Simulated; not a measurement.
# Ca_B-H in BP (F-43m), charge 0, part 2 of 2

How does the lattice of BP (F-43m) respond to Ca_B-H at charge 0, and which states lie at the filling edge? The model is a cell of 64 host atoms with 1 Ca put on a site of the host and 1 H added.

Plane-wave PAW DFT, r2SCAN; relaxation and single points of a defect supercell.

So far. Step 2 (Relaxation, r2SCAN): Neighbours of the added atoms: H65: P8 1.38, P5 2.00, P7 2.00 Å.

## 3. Levels and charges at this geometry

Level of this step: plane-wave PAW DFT, r2SCAN; single point of a neutral defect supercell on the structure relaxed with r2SCAN.

Defect states can disperse in a cell of this size, so the energy is taken again at a 2×2×2 shifted mesh, on the relaxed structure. This run also reports how far each state near the gap is spread.

The sampling is now a 2×2×2 shifted mesh.

File q0.point/input.yaml:

```yaml
crystal:
  checkpoint: "../q0.relax_smeared.run"
  host: checkpoint
basis:
  ecutwfc: 500
  xc_grid: 2
hamiltonian:
  xc: r2scan
kpoints:
  mp_grid: { grid: [2, 2, 2], shift: [0.5, 0.5, 0.5] }
scf:
  occupations: { method: fermi_dirac, width: 0.01 }
  max_iter: 60
output:
  forces: true
  eigenvalues: true
  charged_corrections:
    epsilon: 9.3
    static_epsilon: 9.45
    defect_position: [0.5, 0.5, 0.5]
  eigenstates: { localisation: true }
  populations: true
  band_densities: [{ bands: [v1, v1] }, { bands: [c1, c1] }]
  write_density: true
  write_potential: true
  volumetric_format: npy
checkpoint:
  read: "../q0.relax_smeared.run"
  write: "../q0.point.run"
  compress: false
  write_wavefunctions: false
  write_every: 100000
```

Started as:

```bash
$ dft run input.yaml --threads 4 --pin off --max-ram 7536MiB --backend cpu --events-out ev --progress --plain --runs-dir out
```

Numbers of over 12 decimals in the logs are rounded to 6 here.

Log:

```text
[...]
crystal.checkpoint: the structure is that of <dir>, a `relax` run, at its step 13: its result, under r2scan at a charge of 0 e; 65 atoms read, 0 with a starting moment; crystal.structure_sha256 for this input is
[...]
Crystal: 65 atoms, lattice volume = 746.836 Å³
Basis set: ecut = 500 eV, 18949 PW (Γ), exchange–correlation on 144×144×144 points (8 copies of the dense FFT grid, shifted against one another)
Bands: 197, of which v1, the nominal top of the filled ones, is band 132 counted from 1 (131 counted from 0)
Symmetry: 1 space group operations
[...]
k-points: 4 of 8 (time reversal used)
[...]
SCF iter   7: F=-31008.047280 eV  HF=-31008.047280 eV  |F-HF|=5.40e-9  |Δ(HF+E_count)|=   6.47e-9  Δρ=7.23e-7  dr2=9.89e-9  dr2_τ=5.25e-10  ethr=3.79e-11  ⟨swp⟩=12.8  Hψ=5194  notcnv=0
SCF 1 converged in 7 iterations: F = -31008.047280 eV  dr2 = 9.89e-9
[...]
SCF converged after 7 iterations
Free energy (F): -31008.047280 eV
[...]
Internal energy: -31008.047280 eV  (E = F + TS)
E sigma→0 (E₀):  -31008.047280 eV
Fermi energy:    10.476760 eV
[...]
--- Forces (eV/Å), atoms counted from 1 ---
  atom   1  B     -0.02026054    -0.02092703     0.01686831
  atom   2  B     -0.04153452     0.03917112    -0.06115202
  [... 5 atoms left out ...]
  atom   8  P      0.06224963     0.06178668    -0.00032747
  [... 18 atoms left out ...]
  atom  27  B     -0.01806652    -0.00391216    -0.05066792
  atom  28  B     -0.03820565     0.03370186    -0.04080418
  [... 2 atoms left out ...]
  atom  31  P      0.17573611    -0.13824302     0.03751957
  [... 14 atoms left out ...]
  atom  46  P     -0.17633990    -0.17507943    -0.13043106
  [... 3 atoms left out ...]
  atom  50  B      0.03388263    -0.03994630    -0.04017417
  atom  51  B     -0.00488817    -0.01835480    -0.05161337
  [... 1 atom left out ...]
  atom  53  P     -0.13527080     0.17697165     0.03435192
  [... 3 atoms left out ...]
  atom  57  Ca    -0.06927665    -0.07421579     0.30139682
  [... 2 atoms left out ...]
  atom  60  B      0.01430897    -0.04256252    -0.01032803
  [... 5 atoms left out ...]
  max |Σ_I F_I| component: 1.63e-3 eV/Å
--- Band table (eV) ---
[...]
[... further k-points left out ...]
--- Löwdin populations: 65 sites ---
  site symbol       q [e]
     0      B      3.6893
     1      B      3.6846
  [... 5 atoms left out ...]
     7      P      4.3687
  [... 18 atoms left out ...]
    26      B      3.7070
    27      B      3.6912
  [... 2 atoms left out ...]
    30      P      4.8035
  [... 14 atoms left out ...]
    45      P      4.7302
  [... 3 atoms left out ...]
    49      B      3.6909
    50      B      3.7066
  [... 1 atom left out ...]
    52      P      4.8035
  [... 3 atoms left out ...]
    56     Ca      8.2673
  [... 2 atoms left out ...]
    59      B      3.6873
  [... 5 atoms left out ...]
  spilling = 0.009893 (of n_electrons = 264.000000)
--- Band densities, each state counted as filled ---
  window                                       electrons  max residual (eV)  cut levels
  bands: [v1, v1]                               2.000000             2.3e-9           0
  bands: [c1, c1]                               2.000000             1.2e-4           0
```

Run time: 75 s. Hardware: 4 threads of Arm Neoverse V1, shared host; peak memory 3.7 GiB.

Under r2SCAN at a 2×2×2 shifted mesh the largest force component on this structure is 0.30 eV/Å, so it isn't at rest in these settings.

States next to the filling edge at the first k-point, on the run's own zero (eigenstates.tsv). The participation number counts the atoms that a state is spread over, of 65; bands count from 0.

| spin | band | energy (eV) | occupation | participation | largest share on | share |
| --- | --- | --- | --- | --- | --- | --- |
| both | 126 | 8.272 | 2.00 | 53.3 | B9 | 0.03 |
| both | 127 | 8.457 | 2.00 | 22.3 | P53 | 0.12 |
| both | 128 | 8.721 | 2.00 | 52.1 | P31 | 0.04 |
| both | 129 | 8.854 | 2.00 | 57.3 | P46 | 0.05 |
| both | 130 | 9.641 | 2.00 | 12.6 | P53 | 0.17 |
| both | 131 | 9.808 | 2.00 | 10.5 | P46 | 0.28 |
| both | 132 | 11.227 | 0.00 | 40.8 | P8 | 0.08 |
| both | 133 | 11.307 | 0.00 | 59.7 | P6 | 0.03 |
| both | 134 | 11.318 | 0.00 | 31.2 | P8 | 0.11 |
| both | 135 | 11.736 | 0.00 | 59.8 | Ca57 | 0.04 |
| both | 136 | 11.942 | 0.00 | 61.8 | P46 | 0.03 |

Under r2SCAN at the first k-point of a 2×2×2 shifted mesh, the highest filled state is spread over 10 of 65 atoms, and the lowest empty one, 1.42 eV above it, is spread over 41 of 65 atoms.

Löwdin populations of the atoms near the centre, and their excess over far atoms of the same element, which can also hold differences between inequivalent host sites (the log counts sites from 0):

| atom | distance from the centre (Å) | electrons | excess |
| --- | --- | --- | --- |
| Ca57 | 0.68 | 8.267 | - |
| P53 | 2.12 | 4.803 | 0.585 |
| P31 | 2.13 | 4.804 | 0.585 |
| P8 | 2.73 | 4.369 | 0.151 |
| P46 | 2.79 | 4.730 | 0.512 |
| B50 | 3.25 | 3.691 | -0.014 |
| B51 | 3.25 | 3.707 | 0.001 |
| B60 | 3.25 | 3.687 | -0.018 |

Smooth density of the highest filled band in the bc plane at fractional x = 0.500, through the centre, with atoms of B and Ca within 0.45 Å of it.

Ten steps, logarithmic in the rise over the least value, from '0' (0.00 × 1e-2 Å⁻³) to '9' (3.41 × 1e-2 Å⁻³), each cell a mean:
```
9985122100122320011112346
8863444201222211232232136
6535775312221102344444335
3247887312210013455555432
0257997321100013565565431
1357885321222222465454321
1235553323434443345443211
0112211245555666423443210
0111101355556787631233200
1222100246547888741122100
2222100258878777641000001
1211111379997655421000011
1111012479997565430000111
1110012467876777631011111
0122112344446777632222210
0234323432124666544433210
1245544431013444456533200
1245553542001222466454210
1234554542100001334776421
2222344443110011114776433
4322123332110111113555445
5443111221101221102333566
6554210100012221000123678
6875201000011221000013577
```
Columns run along b (9.1 Å), rows up along c (9.1 Å). Atoms in or near the plane, at fractional coordinates: B at (0.00, 0.00), B at (0.25, 0.24), B at (0.00, 0.50), B at (0.25, 0.76), B at (0.50, 0.00), B at (0.75, 0.25), Ca at (0.43, 0.50), B at (0.76, 0.75).

Smooth density of the lowest empty band in the bc plane at fractional x = 0.500, through the centre, with atoms of B and Ca within 0.45 Å of it.

Values in units of 1e-2 Å⁻³, 13 rows by 16 columns, each cell a mean:
```
0.2 0.2 0.4 0.5 0.4 0.3 0.1 0.1 0.1 0.2 0.4 0.5 0.4 0.3 0.1 0.1
0.1 0.1 0.1 0.2 0.3 0.2 0.1 0.1 0.1 0.1 0.2 0.2 0.2 0.1 0.1 0.2
0.2 0.1 0.1 0.2 0.4 0.6 0.3 0.2 0.1 0.1 0.1 0.1 0.2 0.2 0.2 0.2
0.2 0.2 0.2 0.2 0.5 0.7 0.3 0.2 0.1 0.2 0.2 0.1 0.1 0.2 0.2 0.2
0.2 0.2 0.1 0.1 0.3 0.3 0.1 0.2 0.1 0.2 0.2 0.1 0.1 0.2 0.2 0.1
0.5 0.4 0.3 0.5 0.7 0.6 0.9 1.1 0.2 0.1 0.2 0.2 0.3 0.4 0.2 0.1
0.4 0.4 0.4 0.7 0.7 0.7 1.6 3.2 1.2 0.2 0.2 0.3 0.4 0.4 0.2 0.0
0.2 0.1 0.4 0.7 0.4 0.1 0.5 0.5 0.2 0.2 0.2 0.2 0.3 0.2 0.1 0.1
0.1 0.1 0.1 0.5 0.7 0.2 0.3 0.3 0.2 0.1 0.0 0.1 0.2 0.1 0.1 0.1
0.2 0.3 0.4 0.5 1.4 1.1 0.3 0.2 0.1 0.1 0.1 0.1 0.2 0.2 0.2 0.2
0.3 0.6 0.9 0.8 0.3 0.6 0.4 0.2 0.1 0.1 0.1 0.1 0.1 0.1 0.1 0.2
0.3 0.5 0.6 0.4 0.2 0.3 0.2 0.1 0.2 0.1 0.2 0.2 0.2 0.2 0.1 0.2
0.2 0.3 0.5 0.5 0.4 0.3 0.1 0.1 0.2 0.3 0.4 0.5 0.5 0.4 0.2 0.1
```
Columns run along b (9.1 Å), rows up along c (9.1 Å). Atoms in or near the plane, at fractional coordinates: B at (0.00, 0.00), B at (0.25, 0.24), B at (0.00, 0.50), B at (0.25, 0.76), B at (0.50, 0.00), B at (0.75, 0.25), Ca at (0.43, 0.50), B at (0.76, 0.75).

Electrostatic potential energy in the bc plane at fractional x = 0.500, through the centre, with atoms of B and Ca within 0.45 Å of it. With pseudopotentials it is smooth inside the atoms' cores, unlike the true potential.

Ten even steps from '_' (-49 eV) to '@' (12 eV), each cell a mean:
```
..++%%@@@@@@@@@@@@@@%%++....**@@@@@@@@@@@@@@@@##::
##%%@@@@@@@@@@@@@@@@@@%%####%%@@@@@@@@@@@@@@@@%%##
@@@@@@@@@@@@@@@@@@@@@@@@@@@@@@@@@@@@@@@@@@@@@@@@@@
@@@@@@@@@@%%%%%%@@@@@@@@@@@@@@@@@@@@%%%%@@@@@@@@@@
@@@@@@@@%%==::==%%@@@@@@@@@@@@@@@@##==--**@@@@@@@@
@@@@@@@@##..__::##@@@@@@@@@@@@@@@@++____==%%@@@@@@
@@@@@@@@%%--..==%%@@@@@@@@@@@@@@@@**::..++%%@@@@@@
@@@@@@@@@@%%##%%@@@@@@@@@@@@@@@@@@%%####%%@@@@@@@@
@@@@@@@@@@@@@@@@@@@@%%%%@@@@@@@@@@@@@@@@@@@@@@@@@@
%%%%@@@@@@@@@@@@%%##****##@@@@@@@@@@@@@@@@@@@@@@%%
--**%%@@@@@@@@@@##==....++%%@@@@@@@@@@@@@@@@@@%%==
__--%%@@@@@@@@%%**::____::##@@@@@@@@@@@@@@@@@@**__
__==%%@@@@@@@@@@##--____==%%@@@@@@@@@@@@@@@@@@##::
**%%@@@@@@@@@@@@%%**==++##@@@@@@@@@@@@@@@@@@@@%%##
@@@@@@@@@@@@@@@@@@%%%%%%@@@@@@@@@@@@@@@@@@@@@@@@@@
@@@@@@@@@@@@%%@@@@@@@@@@@@@@@@@@@@@@%%%%@@@@@@@@@@
@@@@@@@@%%**==**%%@@@@@@@@@@@@@@@@##==--##@@@@@@@@
@@@@@@@@##::__::##@@@@@@@@@@@@@@@@++____==%%@@@@@@
@@@@@@@@##::__--%%@@@@@@@@@@@@@@@@**....++%%@@@@@@
@@@@@@@@%%##++##%%@@@@@@@@@@@@@@@@%%##**%%@@@@@@@@
@@@@@@@@@@@@@@@@@@@@@@@@@@@@@@@@@@@@@@@@@@@@@@@@@@
%%@@@@@@@@@@@@@@@@@@@@@@%%%%@@@@@@@@@@@@@@@@@@@@%%
--**%%@@@@@@@@@@@@@@@@**--==##@@@@@@@@@@@@@@@@%%==
__--%%@@@@@@@@@@@@@@%%--____++@@@@@@@@@@@@@@@@**__
```
Columns run along b (9.1 Å; values clipped at the 3rd and 97th percentile), rows up along c (9.1 Å). Atoms in or near the plane, at fractional coordinates: B at (0.00, 0.00), B at (0.25, 0.24), B at (0.00, 0.50), B at (0.25, 0.76), B at (0.50, 0.00), B at (0.75, 0.25), Ca at (0.43, 0.50), B at (0.76, 0.75).

From the caveats of place-levels on the r2SCAN run of this state at a 2×2×2 shifted mesh, each cut to its opening words:

- charge 0: its displacements don't fall off away from the defect: farther atoms stand 0.036 Å off the host's places

## 4. What came out

- charge: 0
- total moment: none, the run has no spin polarisation
- energy gained in the first finished relaxation of this state as set up: 14.62 eV, from the start as set up
- largest displacement from the places given at the start: 0.83 Å
- atoms nearest to the centre: Ca 0.68, P 2.12, P 2.13, P 2.73, P 2.79, B 3.25, B 3.25, B 3.25, B 3.25, B 3.26, B 3.26, B 3.26, B 3.26, B 3.27 Å
- highest filled state at the first k-point: spread over 10 of 65 atoms
- lowest empty state at the first k-point: 1.42 eV above it, spread over 41 of 65 atoms

In words: At charge 0 the cell relaxes by 14.62 eV from its start (a figure that depends in part on that start) in its first finished relaxation; after the last one (r2SCAN) atoms stand up to 0.83 Å from the places given at the start; at the first k-point the highest filled state is spread over 10 of 65 atoms and the lowest empty one lies 1.42 eV above it. place-levels (r2SCAN) holds charge 0 at 0 μB. The energy fell by 14.624 eV from the randomly displaced start; against the sites as typed, P46 ends farthest off, by 0.83 Å, once the mean shift is taken out. What this leaves open: r2SCAN makes the gap too small and tends to spread out bound carriers; force components of up to 0.30 eV/Å remain in a run at the final settings.

[Logs are printed without paths, hosts, clocks, repeated set-up lines and the standing remarks that a program may print on its own settings, such as how far it seeks lower states.]

[Hosts, paths, dates, database ids (printed as entryN), source tags and the programs' standing remarks are cut or masked in the printed files.]

[A defect's name tells the site on which it was built; relaxed atoms can leave that site.]

[For some hosts the program warned that the k-mesh of the response run may be too coarse for force constants and the static dielectric constant; such warnings are not shown here.]
